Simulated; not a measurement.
# Charge state −1 of O_C in SiC (P6_3mc), part 2 of 2

Wanted: the geometry of O_C at charge −1 in SiC (P6_3mc), and the states that it brings. We take a cell of 108 host atoms with 1 C taken out and 1 O put in.

Plane-wave PAW DFT, r2SCAN; relaxation and single points of a defect supercell at fixed charge in a uniform background.

So far: Starting point; Relaxation, r2SCAN.

## Step 3: Single point

Level of this step: plane-wave PAW DFT, r2SCAN; single point of a charged defect supercell on the structure relaxed with r2SCAN; PAW set soft_1.

Defect states can disperse in a cell of this size, so the energy is taken again at a 2×2×2 shifted mesh, on the relaxed structure. This run also reports how far each state near the gap is spread, and the spin density at the nuclei.

The sampling is now a 2×2×2 shifted mesh.

The input, qm1_M1.point/input.yaml:

```yaml
crystal:
  checkpoint: "../qm1_M1.relax.run"
  host: checkpoint
total_charge: -1
basis:
  ecutwfc: 500
  xc_grid: 2
hamiltonian:
  xc: r2scan
  pseudopotentials: { kind: paw, paw: { folder: soft_1 } }
kpoints:
  mp_grid: { grid: [2, 2, 2], shift: [0.5, 0.5, 0.5] }
magnetization:
  spin_polarized: true
  initial_magnetization: 1
  spin_locking: { lock_magnetization: hard }
scf:
  occupations: { method: fermi_dirac, width: 0.01 }
  max_iter: 80
output:
  forces: true
  eigenvalues: true
  charged_corrections:
    epsilon: [7.09, 7.09, 7.35]
    static_epsilon: [10.43, 10.43, 10.95]
    defect_position: [0.555556, 0.444444, 0.541528]
  eigenstates: { localisation: true }
  populations: true
  efg: {}
  band_densities: [{ bands: [v1, v1] }, { bands: [c1, c1] }]
  write_density: true
  write_potential: true
  volumetric_format: npy
checkpoint:
  read: "../qm1_M1.relax.run"
  write: "../qm1_M1.point.run"
  compress: false
  write_wavefunctions: false
  write_every: 100000
```

Launch:

```sh
$ dft run input.yaml --threads 4 --pin off --max-ram 15073MiB --backend cpu --events-out ev --progress --plain --runs-dir out
```

Numbers of over 12 decimals in the logs are rounded to 6 here.

What it wrote:

```text
[...]
crystal.checkpoint: the structure is that of <dir>, a `relax` run, at its step 9: its result, under r2scan at a charge of -1 e; 108 atoms read, 0 with a starting moment; crystal.structure_sha256 for this input is
[...]
Crystal: 108 atoms, lattice volume = 1116.095 Å³
Basis set: ecut = 500 eV, 28399 PW (Γ), exchange–correlation on 144×144×240 points (8 copies of the dense FFT grid, shifted against one another)
Bands: 326, of which v1, the nominal top of the filled ones, is band 218 counted from 1 (217 counted from 0)
Symmetry: 1 space group operations
[...]
k-points: 4 of 8 (time reversal used)
[...]
Stability of the state it starts from, as read at its close in the collinear treatment: not read, because the mixer in use, unlike msr1, does not test its closes by its own steps (another_mixer); its run was given moments
Starting moments: Σ|m| = 1 μB on 108 of 108 sites; this step starts from the density that it was given
[...]
SCF iter  12: F=-48433.773566 eV  HF=-48433.773566 eV  |F-HF|=4.66e-10  |Δ(HF+E_count)|=   9.40e-9  Δρ=4.26e-7 (↑4.24e-7 ↓4.26e-7)  dr2=5.97e-9  dr2_τ=2.76e-11  dr2_m=2.31e-10  M=1.000 μB ∫|m|=1.087 μB  ethr=7.95e-12  ⟨swp⟩=8.0  Hψ=12623  notcnv=0
SCF 1 converged in 12 iterations: F = -48433.773566 eV  dr2 = 5.97e-9
[...]
this state was not tested for a lower state beside it, because the mixer in use, unlike msr1, does not test its closes by its own steps (another_mixer; see scf.mixing.algorithm and scf.lower_state_search)
SCF converged after 12 iterations
Magnetization: 1.0000 μB (218.0000 up, 217.0000 down)
Absolute magnetization: 1.0907 μB (∫|ρ↑−ρ↓|, with the PAW one-centre terms)
[...]
Per-site moments (μB) at R_I (Å): [(0.00127924, 0.775541), (0.00198821, 0.774494), (0.00198273, 0.776072), [... 105 left out ...]
Free energy (F): -48433.773566 eV
[...]
Internal energy: -48433.766991 eV  (E = F + TS)
E sigma→0 (E₀):  -48433.770279 eV
Entropy (-TS):   -0.006575 eV (-0.061 meV/atom)
Fermi energy:    12.138225 (↑ 12.162872, ↓ 11.902333) eV
[...]
--- Forces (eV/Å), atoms counted from 1 ---
  atom   1  Si     0.03729455    -0.03259983     0.05044904
  atom   2  Si    -0.08232510     0.04899758     0.08661400
  [... 8 atoms left out ...]
  atom  11  C     -0.02203914     0.10517565    -0.05511378
  [... 33 atoms left out ...]
  atom  45  C      0.02786837     0.03735395    -0.00158645
  [... 5 atoms left out ...]
  atom  51  Si    -0.06631007     0.03782730    -0.06444247
  [... 1 atom left out ...]
  atom  53  Si     0.11245248    -0.23846081     0.14064888
  [... 5 atoms left out ...]
  atom  59  O     -0.04130745     0.04636747     0.13031753
  [... 29 atoms left out ...]
  atom  89  Si    -0.07761075     0.01195236    -0.02528150
  [... 3 atoms left out ...]
  atom  93  C     -0.04384721    -0.06575282    -0.00468596
  [... 7 atoms left out ...]
  atom 101  Si     0.23690429     0.01684477     0.13511609
  [... 2 atoms left out ...]
  atom 104  C      0.09785075    -0.07599296    -0.10438884
  [... 2 atoms left out ...]
  atom 107  C     -0.09632156    -0.03221669    -0.05517592
  [... 1 atom left out ...]
  max |Σ_I F_I| component: 8.02e-2 eV/Å
--- PAW observables at the nuclei: V_zz in 10²¹ V/m², potentials from the cell's mean, atoms counted from 1 ---
  [... 20 lines on atoms farther from the defect left out ...]
  atom  11  C  V_zz =    +0.461386   η = 0.5114   by run symmetry: allowed
            electrostatic potential = -418.293096 V   contact ρ = 865.624151 e/Å³   contact ρ_s (e/Å³): all electrons +0.027487, valence +0.026222
  [... 66 lines on atoms farther from the defect left out ...]
  atom  45  C  V_zz =    +0.394960   η = 0.6726   by run symmetry: allowed
[...]
atom  51  Si V_zz =    +6.941102   η = 0.0617   by run symmetry: allowed
[...]
atom  53  Si V_zz =    +6.762192   η = 0.1742   by run symmetry: allowed
[...]
atom  59  O  V_zz =    -8.866471   η = 0.0101   by run symmetry: allowed
[...]
atom  89  Si V_zz =    +2.183540   η = 0.1260   by run symmetry: allowed
[...]
atom  93  C  V_zz =    +0.404976   η = 0.6681   by run symmetry: allowed
[...]
atom 101  Si V_zz =    +6.776568   η = 0.1706   by run symmetry: allowed
[...]
atom 104  C  V_zz =    +0.459476   η = 0.2538   by run symmetry: allowed
[...]
atom 107  C  V_zz =    +0.467234   η = 0.4985   by run symmetry: allowed
[...]
F Makov-Payne    = n/a  (the rows are of the electrons' constant alone; dft place-levels tells what screens the charge)
[...]
--- Band table (eV; the first three rows and the last of 8) ---
[...]
[... further k-points left out ...]
--- Löwdin populations: 108 sites ---
  site symbol       q [e]    m [muB]
     0     Si      2.9418     0.0050
     1     Si      2.9435     0.0097
  [... 8 atoms left out ...]
    10      C      4.9725     0.0022
  [... 33 atoms left out ...]
    44      C      4.9680     0.0044
  [... 5 atoms left out ...]
    50     Si      2.9163     0.0064
  [... 1 atom left out ...]
    52     Si      2.8920     0.0040
  [... 5 atoms left out ...]
    58      O      6.7275     0.0115
  [... 29 atoms left out ...]
    88     Si      3.2317     0.1182
  [... 3 atoms left out ...]
    92      C      4.9678     0.0044
  [... 7 atoms left out ...]
   100     Si      2.8933     0.0041
  [... 2 atoms left out ...]
   103      C      4.9811     0.0042
  [... 2 atoms left out ...]
   106      C      4.9725     0.0022
  [... 1 atom left out ...]
  spilling = 0.010799 (of n_electrons = 435.000000)
--- Band densities, each state counted as filled ---
  window                                       electrons  max residual (eV)  cut levels
  bands: [v1, v1]                    1.000000 + 1.000000             2.0e-4           0
  bands: [c1, c1]                    1.000000 + 1.000000             3.0e-4           0
```

Elapsed: 3.7 min, on 4 threads of Intel Xeon Platinum 8488C (Sapphire Rapids), shared host; peak memory 9.2 GiB; 14 min of CPU time.

Under r2SCAN at a 2×2×2 shifted mesh the largest force component on this structure is 0.24 eV/Å, so it isn't at rest in these settings.

States next to the filling edge at the first k-point, on the run's own zero (eigenstates.tsv). The participation number counts the atoms that a state is spread over, of 108; bands count from 0.

```
spin  band  energy (eV)  occupation  participation  largest share on  share
down   211        8.716        1.00           70.7               C68   0.03
down   212        8.833        1.00           76.2                C7   0.03
down   213        8.879        1.00           71.5               C24   0.03
down   214        8.960        1.00           73.5               C79   0.02
down   215        9.085        1.00           76.3               C34   0.02
down   216       11.680        1.00           24.8              Si89   0.15
down   217       12.212        0.00          100.6              Si89   0.02
down   218       12.420        0.00           72.7              Si64   0.02
down   219       12.530        0.00           96.9               Si4   0.02
down   220       12.700        0.00           93.4              Si89   0.03
down   221       13.004        0.00           38.7              Si89   0.12
  up   212        8.826        1.00           76.0                C7   0.03
  up   213        8.870        1.00           71.7               C24   0.03
  up   214        8.951        1.00           73.1               C79   0.03
  up   215        9.079        1.00           76.2               C34   0.02
  up   216       11.551        1.00           18.7              Si89   0.19
  up   217       12.156        0.65          100.8              Si89   0.02
  up   218       12.366        0.00           72.0              Si28   0.02
  up   219       12.474        0.00           97.2               Si4   0.02
  up   220       12.652        0.00           91.0              Si89   0.03
  up   221       12.911        0.00           46.3              Si89   0.11
  up   222       13.194        0.00           95.7             Si101   0.02
```

Löwdin populations of the atoms near the centre, and their excess over far atoms of the same element, which can also hold differences between inequivalent host sites (the log counts sites from 0):

```
 atom  distance from the centre (Å)  electrons  excess
  O59                          0.31      6.728       -
Si101                          1.95      2.893  -0.061
 Si53                          1.96      2.892  -0.063
 Si51                          1.97      2.916  -0.038
 Si89                          2.17      3.232   0.277
 C107                          3.06      4.972  -0.009
  C45                          3.06      4.968  -0.014
 C104                          3.06      4.981  -0.001
```

The atoms' spheres hold 0.21 of the 1 μB, none over 0.03 μB.

Isotropic hyperfine couplings from the contact spin densities (Fermi contact term with core polarisation, no dipolar part), the largest:

```
atom  isotope  distance from the centre (Å)  contact spin density (e/Å³)  A (MHz)
Si89     29Si                          2.17                        0.598    -78.8
 C34      13C                          7.33                        0.117     19.5
 C48      13C                          7.76                        0.110     18.4
 C94      13C                          5.91                        0.110     18.3
 C96      13C                          7.76                        0.110     18.3
 C46      13C                          5.91                        0.110     18.3
 O59      17O                          0.31                        0.188    -16.9
 C60      13C                          7.76                       0.0946     15.8
 C12      13C                          8.35                       0.0923     15.4
C108      13C                          8.34                       0.0921     15.3
```

Spin density in the ac plane at fractional y = 0.444, through the centre, with atoms of Si and C and O within 0.45 Å of it.

Ten even steps from '0' (-0.17 × 1e-2 e/Å³) to '9' (3.22 × 1e-2 e/Å³), each cell a mean:
```
00001111100011110000111111
00000000000000000000000000
00000000000000000000000000
00000000000000000000000000
00000000000000000000000000
00000000000000000000001110
00000011000000000000001110
00000000000000000000000000
10000000000000001110000001
00000000000000000111000000
11000000000013930122001101
22100100001002410343100001
11100000000000001232100001
00000000000000000000000000
00000000000001110000001110
00000000000000001100000000
00000000000000000000110000
00000000000000000000000000
00000000000000000000000000
11000011000000001100000000
11100000111100001111000001
01000000000000000000000000
00000000000000000000000000
00001011000011000000011111
```
Columns run along a (9.2 Å), rows up along c (15.1 Å). Atoms in or near the plane, at fractional coordinates: Si at (0.22, 0.33), Si at (0.22, 0.67), C at (0.22, 0.21), C at (0.22, 0.54), Si at (0.56, 0.33), Si at (0.55, 0.67), C at (0.56, 0.21), O at (0.54, 0.55), Si at (0.89, 0.33), Si at (0.89, 0.67), C at (0.89, 0.21), C at (0.89, 0.54).

Valence density in the ac plane at fractional y = 0.444, through the centre, with atoms of Si and C and O within 0.45 Å of it. It is the smooth field of the valence electrons, not physical close to the nuclei.

Ten steps, logarithmic in the rise over the least value, from '_' (0.0 e/Å³) to '@' (5.7 e/Å³), each cell a mean:
```
--==--::..____..::--==--::..____::--------::..__..::
------::..____..::------::______..::----::..______..
==++==--::____::--==++==--..__..::==++++==::..__..--
==++++==::....::==++++++--::....--==++++==--....::--
--==----..____..::--==--::......::----==--::..__..::
::----::........::------::::....::::----::::......::
========--------==========------==========--------==
==========::::============--::::============--::--==
--::::------------::::--------------::::------------
::..::--++****++--::..--++****++--......::==++**++==
==----==**####**++----++%%@@@@##==::..::==++######++
==--==++********++==--==**%%%%**--::::--==++******++
----------------------::::--::::..::::::------------
------::::....::::------::........::::--::::......::
========--------==========--------========--------==
==========::::============--::--============--::--==
--::--------------::::--------------::::------------
::....--++****++--::..::==++**++==--....::==++**++==
--::--==**####**++--::--++**####**==----==**######++
==--==++********++==--==++********==----==********++
----------------------------------------------==----
------::..____..::------::..____..::----::..____....
==++++--::____::--==++==--..__..::==++++==::..__..--
++++++==::....::==++++++--::....--==++++==--....::--
```
Columns run along a (9.2 Å), rows up along c (15.1 Å). Atoms in or near the plane, at fractional coordinates: Si at (0.22, 0.33), Si at (0.22, 0.67), C at (0.22, 0.21), C at (0.22, 0.54), Si at (0.56, 0.33), Si at (0.55, 0.67), C at (0.56, 0.21), O at (0.54, 0.55), Si at (0.89, 0.33), Si at (0.89, 0.67), C at (0.89, 0.21), C at (0.89, 0.54).

Electrostatic potential energy in the ac plane at fractional y = 0.444, through the centre, with atoms of Si and C and O within 0.45 Å of it. With pseudopotentials it is smooth inside the atoms' cores, unlike the true potential.

Ten even steps from '0' (-28 eV) to '9' (13 eV), each cell a mean:
```
87789999877889999877899999
99999999999999999999999999
88899999988899999988999999
76789999876789999866899998
87789999877889999877899999
99999999999999999999999999
99987446899975347899975468
89861331689841522789722414
89972222699852114899841215
99997557999985578999986568
99983003888830039999961016
76785225776763379988873137
87789999877889999988899999
99999999999999999999999999
99987456899986457999975468
89861331689841422789822414
89972222699851213799831215
99998667999987568999986578
99984003898972005899960017
76785225876774126876872137
87789999877889999877899999
99999999999999999999999999
88899999988899999988999999
76789999876789999876899998
```
Columns run along a (9.2 Å; values clipped at the 3rd and 97th percentile), rows up along c (15.1 Å). Atoms in or near the plane, at fractional coordinates: Si at (0.22, 0.33), Si at (0.22, 0.67), C at (0.22, 0.21), C at (0.22, 0.54), Si at (0.56, 0.33), Si at (0.55, 0.67), C at (0.56, 0.21), O at (0.54, 0.55), Si at (0.89, 0.33), Si at (0.89, 0.67), C at (0.89, 0.21), C at (0.89, 0.54).

From the caveats of place-levels on the r2SCAN run of this state at a 2×2×2 shifted mesh, each cut to its opening words:

- charge −1 (1 μB): it parts from the run at its places by a charge that spreads by about 3.3 Å along one vector (1.4 Å or more is wide), by its potential at epsilon [7.09, 7.09, [...]
- charge −1 (1 μB): a band-filling correction moves a carrier to the host's band edge, which changes its energy by -0.349 eV
- charge −1 (1 μB): its alignment with the host at atomic sites is doubtful: the mean over the far sites moves by -0.1131 eV from their farther parts to their nearer, more than [...]
- charge −1 (1 μB): the host's ions (past the first shell or, of a walk that freed a part, those that it held) aren't shown at rest: they stand up to 0.047 Å off their sites, 0.24 [...]
- charge −1 (1 μB): its sublattices stand up to 0.0082 Å off the host's, which by the two runs' forces adds about +0.02 eV to its energy against the host's, and moves the band [...]
- charge −1 (1 μB): its moments are held at its close (magnetization.spin_locking), by a field of 0.023 eV a Bohr magneton, and its energy and levels are of the state that this [...]
- charge −1 (1 μB): flagged: stability check not made

## Step 4: Results

| Property | Result |
| --- | --- |
| charge | −1 |
| total moment | 1.00 μB, locked in the input |
| energy gained in the first finished relaxation of this state as set up | 3.73 eV, from the randomly displaced start |
| largest displacement from the ideal sites | 0.31 Å |
| neighbours of O59 | Si 1.86, Si 1.86, Si 1.90, Si 2.48, C 2.83, C 2.83, C 2.86 Å |
| move of O59 off its site | 0.31 Å |
| states at the filling edge | filled in part |

What this shows: At charge −1 the cell relaxes by 3.73 eV from its start (a figure that depends in part on that start) in its first finished relaxation; after the last one (r2SCAN) atoms stand up to 0.31 Å from the ideal sites. place-levels (r2SCAN) holds charge −1 at 1 μB, and puts (0/−1) at 2.41 eV (with band filling) above the valence top, with a gap of 2.37 eV. The energy fell by 3.733 eV from the randomly displaced start; against the sites as typed, O59 ends farthest off, by 0.31 Å, once the mean shift is taken out. Against a neutral run at the same places, place-levels reads the difference in charge as wide (3.27 Å where it is widest against the cell, wide from 1.39 Å); the carrier so read can be that of either run. Under r2SCAN at a 2×2×2 shifted mesh, some levels at the filling edge are filled in part, under a smearing of 0.01 eV. Under r2SCAN at a 2×2×2 shifted mesh, the place-levels run that reads this state adds a band-filling term of -0.35 eV, which it does where it finds carriers beyond a band edge of the host. Under r2SCAN the spin or a carrier reads as spread out; as far as it is, those hyperfine couplings shrink as the cell grows and aren't those of a centre alone. What this leaves open: r2SCAN makes the gap too small and tends to spread out bound carriers; force components of up to 0.24 eV/Å remain in a run at the final settings.

[Logs are printed without paths, hosts, clocks, repeated set-up lines and the standing remarks that a program may print on its own settings, such as how far it seeks lower states.]

[Hosts, paths, dates, database ids (printed as entryN), source tags and the programs' standing remarks are cut or masked in the printed files.]

[A defect's name tells the site on which it was built; relaxed atoms can leave that site.]

[For some hosts the program warned that the k-mesh of the response run may be too coarse for force constants and the static dielectric constant; such warnings are not shown here.]
